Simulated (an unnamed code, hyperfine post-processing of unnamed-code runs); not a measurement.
# From spin density to shift: 31P in Na3NiPCO7

A spin-polarised calculation (DFT, r2SCAN, plane-wave PAW, default files (PAW set soft_2), collinear spin, scalar-relativistic; the unnamed code) with all Ni moments parallel (S = 1 each) puts a spin density ρ↑ − ρ↓ of 0.1755 e/Å³, counted along the moments, at one P nucleus (4 Ni through links of 129 to 136° (3) and 142° (1)). Take g = 2, spin-only moments and Θ = 0 K (a pure Curie law); γ/2π of 31P is 17.2515 MHz/T.

**Task.** Find the contact field, the hyperfine constant and the contact shift at 320 K and 250 K, supposing that the crystal is a paramagnet with these local moments at both.

1. A spin density ρ_s carries a moment density μB ρ_s, and the contact field is B_c = (2μ₀/3) μB ρ_s. For 1 e/Å³ that is 7.769 T, so B_c = 1.363 T.

2. With H = A S·I summed over the ions, A = γB_c/(2πS) = 17.2515 × 1.363 / 1 = 23.5 MHz.

3. In a field B0 the paramagnet reaches only a fraction of saturation, M/M_sat = g μB (S + 1) B0 / [3 k_B (T − Θ)]. At 320 K this is 2.7988e-03 per tesla, or 1.97 % at 7.05 T.

4. The shift is that fraction of B_c over B0, so B0 drops out: δ = 1.363 × 2.7988e-03 × 10⁶ = 3810 ppm at 320 K.

5. At 250 K it scales by (320 − Θ)/(250 − Θ) = 1.280, to 4880 ppm.

6. The sign says that the spin at the nucleus is parallel to the Ni moments, as where half-filled orbitals delocalise onto the site. Over this level and the 2 others of the session's ladder with the same moment and an open gap (any hybrids aside), the field runs from 1.33 to 1.36 T. Orbital and pseudocontact parts are not included.

Run time: 64 s on 4 threads of Intel Xeon Platinum 8559C (Emerald Rapids), shared host (unnamed code, SCF and fields at the nuclei, r2SCAN, spin-polarised, Na3NiPCO7, 26 atoms, k-mesh 5×4×3, cutoff 500 eV).

[Hosts, paths, dates, database ids (printed as entryN), source tags and the programs' standing remarks are cut or masked in the printed files.]
